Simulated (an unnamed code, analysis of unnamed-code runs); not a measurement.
# Reproducing a measured optical absorption band: F centre in BaF2, part 2 of 2

How near does this set-up come to the measured optical absorption band? Subject: F centre in BaF2. Set-up: PBE, 96-site cell, measured lattice, 420 eV, k: the zone centre alone. The model is a cell of 96 host atoms with 1 F taken out. The excitation energy is a difference of total energies with one electron moved up within one spin channel. The measured lattice removes the functional's error in the volume.

unnamed code; PBE, 96-site cell, measured lattice, 420 eV, k: the zone centre alone.

So far, integral of the absolute spin density (μB): step 2 (relaxation, charge 0) 1.01.

## 3. Ground state

Both spins' levels are needed to pick the two between which the electron moves, so the ground state is solved with empty bands.

This step: plane-wave PAW DFT, PBE; single point of a defect supercell.

ground/input.yaml reads:

```yaml
crystal:
  lattice:
    - [12.4002, 0.0, 0.0]
    - [0.0, 12.4002, 0.0]
    - [0.0, 0.0, 12.4002]
  atoms:
    - { symbol: Ba, position: [2.6814e-05, 2.6814e-05, 2.6814e-05] }
    - { symbol: Ba, position: [0.000263384, 0.250061166, 0.250061166] }
[... 3 atom lines left out ...]
    - { symbol: F, position: [0.126338479, 0.375, 0.375] }
    - { symbol: F, position: [0.375, 0.126338479, 0.375] }
    - { symbol: F, position: [0.375, 0.375, 0.126338479] }
[... 6 atom lines left out ...]
    - { symbol: Ba, position: [0.248265166, 0.248265166, 0.501734834] }
[... 3 atom lines left out ...]
    - { symbol: F, position: [0.375, 0.375, 0.623661521] }
[... 6 atom lines left out ...]
    - { symbol: Ba, position: [0.248265166, 0.501734834, 0.248265166] }
[... 3 atom lines left out ...]
    - { symbol: F, position: [0.375, 0.623661521, 0.375] }
[... 15 atom lines left out ...]
    - { symbol: F, position: [0.375494349, 0.625339865, 0.625339865] }
[... 2 atom lines left out ...]
    - { symbol: Ba, position: [0.501734834, 0.248265166, 0.248265166] }
[... 3 atom lines left out ...]
    - { symbol: F, position: [0.623661521, 0.375, 0.375] }
[... 15 atom lines left out ...]
    - { symbol: F, position: [0.625339865, 0.375494349, 0.625339865] }
[... 14 atom lines left out ...]
    - { symbol: Ba, position: [0.501734834, 0.501734834, 0.501734834] }
[... 10 atom lines left out ...]
    - { symbol: F, position: [0.875, 0.875, 0.875] }
basis:
  ecutwfc: 420
  xc_grid: 2
hamiltonian:
  xc: pbe
kpoints:
  mp_grid: { grid: [1, 1, 1] }
magnetization:
  spin_polarized: true
  initial_magnetization: 1
  spin_locking: { lock_magnetization: hard }
scf:
  occupations: { method: fermi_dirac, width: 0.01 }
  max_iter: 120
  n_extra_bands: 30
  lower_state_search: "off"
output:
  forces: true
  eigenvalues: true
  eigenstates: { localisation: true }
checkpoint:
  read: "../relax.run"
  write: "../ground.run"
  compress: false
  write_wavefunctions: true
  write_every: 100000
```

On the command line:

```sh
> dft run input.yaml --threads 2 --pin off --max-ram 4710MiB --backend cpu --events-out ev --progress --plain --runs-dir out
```

Numbers of over 12 decimals in the logs are rounded to 6 here.

Log:

```text
[...]
Warning: the band count 411 (scf.n_extra_bands) hosts the net moment |M| = 1.0000 μB (N_el = 761) but caps the reachable moment at 2·n_bands − N_el = 61.0000 μB, below the 476 bands that the automatic rule leaves for it — a moment growing past the seed, or [...]
[...]
Crystal: 95 atoms, lattice volume = 1906.716 Å³
Basis set: ecut = 420 eV, 37385 PW (Γ), exchange–correlation on 180×180×180 points (8 copies of the dense FFT grid, shifted against one another)
Bands: 411, of which v1, the nominal top of the filled ones, is band 381 counted from 1 (380 counted from 0)
Symmetry: 24 space group operations
[...]
k-points: 1
[...]
Starting moments: Σ|m| = 1 μB on 95 of 95 sites; this step starts from the density that it was given
[...]
--- Forces (eV/Å), atoms counted from 1 ---
  atom   1  Ba    -0.00014891    -0.00014891    -0.00014891
  atom   2  Ba    -0.00134785    -0.00100709    -0.00100709
  [... 3 atoms left out ...]
  atom   6  F      0.00000121     0.00000000    -0.00000000
  atom   7  F     -0.00000000     0.00000121     0.00000000
  atom   8  F     -0.00000000    -0.00000000     0.00000121
  [... 6 atoms left out ...]
  atom  15  Ba     0.00229663     0.00229663    -0.00229663
  [... 3 atoms left out ...]
  atom  19  F     -0.00000000     0.00000000    -0.00000121
  [... 6 atoms left out ...]
  atom  26  Ba     0.00229663    -0.00229663     0.00229663
  [... 3 atoms left out ...]
  atom  30  F     -0.00000000    -0.00000121     0.00000000
  [... 18 atoms left out ...]
  atom  49  Ba    -0.00229663     0.00229663     0.00229663
  [... 3 atoms left out ...]
  atom  53  F     -0.00000121     0.00000000    -0.00000000
  [... 30 atoms left out ...]
  atom  84  Ba    -0.00229663    -0.00229663    -0.00229663
  [... 11 atoms left out ...]
  max |Σ_I F_I| component: 4.39e-18 eV/Å
--- Band table (eV) ---
[...]
[key lines of the parts left out:]
SCF converged after 2 iterations
Magnetization: 1.0000 μB (381.0000 up, 380.0000 down)
Free energy (F): -241504.964007 eV
Fermi energy:    9.115562 (↑ 9.383365, ↓ 6.324202) eV
```

Run time: 40 s. Hardware: 2 threads of Intel Xeon Platinum 8375C at 2.90GHz (Ice Lake), shared host; peak memory 3.9 GiB.

This step gave:

```
free energy                           : -241504.9640 eV
total moment                          : 1 μB
integral of the absolute spin density : 1.013 μB
spin contamination                    : 4.00e-4
```

From eigenstates.tsv, first k-point; energies on the run's zero. The participation number counts the atoms that a state is spread over, of 95; bands count from 0.

| spin | band | energy (eV) | occupation | participation | largest share on | share |
| --- | --- | --- | --- | --- | --- | --- |
| down | 374 | 3.088 | 1.00 | 49.6 | F94 | 0.04 |
| down | 375 | 3.088 | 1.00 | 48.6 | F41 | 0.04 |
| down | 376 | 3.088 | 1.00 | 49.3 | F58 | 0.04 |
| down | 377 | 3.091 | 1.00 | 49.3 | F59 | 0.04 |
| down | 378 | 3.091 | 1.00 | 48.0 | F23 | 0.04 |
| down | 379 | 3.091 | 1.00 | 49.5 | F59 | 0.04 |
| down | 380 | 9.537 | 0.00 | 24.3 | Ba15 | 0.08 |
| down | 381 | 10.268 | 0.00 | 46.3 | Ba15 | 0.06 |
| down | 382 | 10.325 | 0.00 | 58.2 | Ba15 | 0.05 |
| down | 383 | 10.325 | 0.00 | 56.1 | Ba84 | 0.05 |
| down | 384 | 10.325 | 0.00 | 58.5 | Ba49 | 0.05 |
| up | 375 | 3.087 | 1.00 | 48.9 | F41 | 0.04 |
| up | 376 | 3.087 | 1.00 | 49.2 | F79 | 0.04 |
| up | 377 | 3.090 | 1.00 | 48.2 | F23 | 0.04 |
| up | 378 | 3.090 | 1.00 | 49.4 | F23 | 0.03 |
| up | 379 | 3.090 | 1.00 | 47.7 | F59 | 0.04 |
| up | 380 | 8.694 | 1.00 | 10.0 | Ba15 | 0.14 |
| up | 381 | 10.073 | 0.00 | 87.0 | Ba15 | 0.02 |
| up | 382 | 10.266 | 0.00 | 39.5 | Ba26 | 0.07 |
| up | 383 | 10.266 | 0.00 | 38.2 | Ba84 | 0.07 |
| up | 384 | 10.266 | 0.00 | 40.3 | Ba15 | 0.07 |
| up | 385 | 10.555 | 0.00 | 61.7 | Ba62 | 0.04 |

Under PBE at the zone centre alone, the highest filled state is spin up, spread over 10 of 95 atoms, and the lowest empty one, 0.84 eV above it, is spin down, spread over 24 of 95 atoms.

The atoms' spheres hold 0.17 of the 1 μB, none over 0.03 μB.

## 4. Excited state at the ground state's structure

One electron is moved to the upper level and held there by its overlap; at the ground state's structure the energy difference is the vertical absorption.

This step: plane-wave PAW DFT, PBE; single point of a defect supercell.

excited/input.yaml, as its differences from ground/input.yaml of step 3:

```diff
@@ -44,4 +44,9 @@
 scf:
-  occupations: { method: fermi_dirac, width: 0.01 }
-  max_iter: 120
+  occupations:
+    method: fermi_dirac
+    width: 0.01
+    excite:
+      from: { channel: up, k: 0, band: v1, track: overlap }
+      to: { channel: up, k: 0, band: [c2, c4], track: overlap }
+  max_iter: 150
   n_extra_bands: 30
@@ -50,7 +55,5 @@
   forces: true
-  eigenvalues: true
-  eigenstates: { localisation: true }
 checkpoint:
-  read: "../relax.run"
-  write: "../ground.run"
+  read: "../ground.run"
+  write: "../excited.run"
   compress: false
```

Log:

```text
[...]
Crystal: 95 atoms, lattice volume = 1906.716 Å³
Basis set: ecut = 420 eV, 37385 PW (Γ), exchange–correlation on 180×180×180 points (8 copies of the dense FFT grid, shifted against one another)
Bands: 411, of which v1, the nominal top of the filled ones, is band 381 counted from 1 (380 counted from 0)
Symmetry: 24 space group operations
[...]
k-points: 1
Excitation: hole v1 ↑ at k 0, (0, 0, 0); particle c2 to c4 ↑ at k 0, (0, 0, 0); 1.000000e0 electrons a cell; the bands as a deck names them, k counted from 0 among the points solved; in brackets its point in fractional reciprocal coordinates
[...]
iter 1 solved again at ethr=1.85e-12 eV; its pass at ethr=3.10e-3 eV (dr2=1.41e-8 eV) is discarded
[...]
--- Forces (eV/Å), atoms counted from 1 ---
  atom   1  Ba     0.00992944     0.00992944     0.00992944
  atom   2  Ba     0.03133801    -0.02410645    -0.02410645
  [... 3 atoms left out ...]
  atom   6  F      0.15357735     0.00000000    -0.00000000
  atom   7  F     -0.00000000     0.15357735     0.00000000
  atom   8  F     -0.00000000    -0.00000000     0.15357735
  [... 6 atoms left out ...]
  atom  15  Ba    -0.19076836    -0.19076836     0.19076836
  [... 3 atoms left out ...]
  atom  19  F     -0.00000000    -0.00000000    -0.15357735
  [... 6 atoms left out ...]
  atom  26  Ba    -0.19076836     0.19076836    -0.19076836
  [... 3 atoms left out ...]
  atom  30  F     -0.00000000    -0.15357735     0.00000000
  [... 18 atoms left out ...]
  atom  49  Ba     0.19076836    -0.19076836    -0.19076836
  [... 3 atoms left out ...]
  atom  53  F     -0.15357735     0.00000000    -0.00000000
  [... 30 atoms left out ...]
  atom  84  Ba     0.19076836     0.19076836     0.19076836
  [... 11 atoms left out ...]
  max |Σ_I F_I| component: 1.51e-16 eV/Å
--- Band table (eV) ---
[...]
[key lines of the parts left out:]
Converged-ψ floor refinement (derivative, response, wavefunction or occupation consumer): ⟨swp⟩=1.5  Hψ=1647  notcnv=0
SCF converged after 13 iterations
Magnetization: 1.0000 μB (381.0000 up, 380.0000 down)
Free energy (F): -241503.337062 eV
Fermi energy:    5.960487 (↑ 6.621576, ↓ 5.957458) eV  (of the remaining states, beside the excitation)
```

It took 99 s on 2 threads; peak memory 4 GiB; 3.1 min of CPU time.

This step gave:

- free energy: -241503.3371 eV
- total moment: 1 μB
- integral of the absolute spin density: 1.010 μB
- spin contamination: 3.96e-4

## 5. What came out

| Item | Value |
| --- | --- |
| difference of the two Kohn-Sham levels | 1.57 eV |
| vertical absorption energy | 1.63 eV |
| time of the whole chain | 6.8 min on 2 threads |

**Reading.** Vertical absorption energy: computed 1.63 eV, measured 2.03 eV; 0.40 eV below the measurement. The excited 2p-like state of an F centre is diffuse and lies near the conduction band, so small cells and semilocal functionals mix it with band states. The measured peak is a vertical transition broadened by phonons.

[Logs are printed without paths, hosts, clocks, repeated set-up lines and the standing remarks that a program may print on its own settings, such as how far it seeks lower states.]

[Hosts, paths, dates, database ids (printed as entryN), source tags and the programs' standing remarks are cut or masked in the printed files.]

[For some hosts the program warned that the k-mesh of the response run may be too coarse for force constants and the static dielectric constant; such warnings are not shown here.]
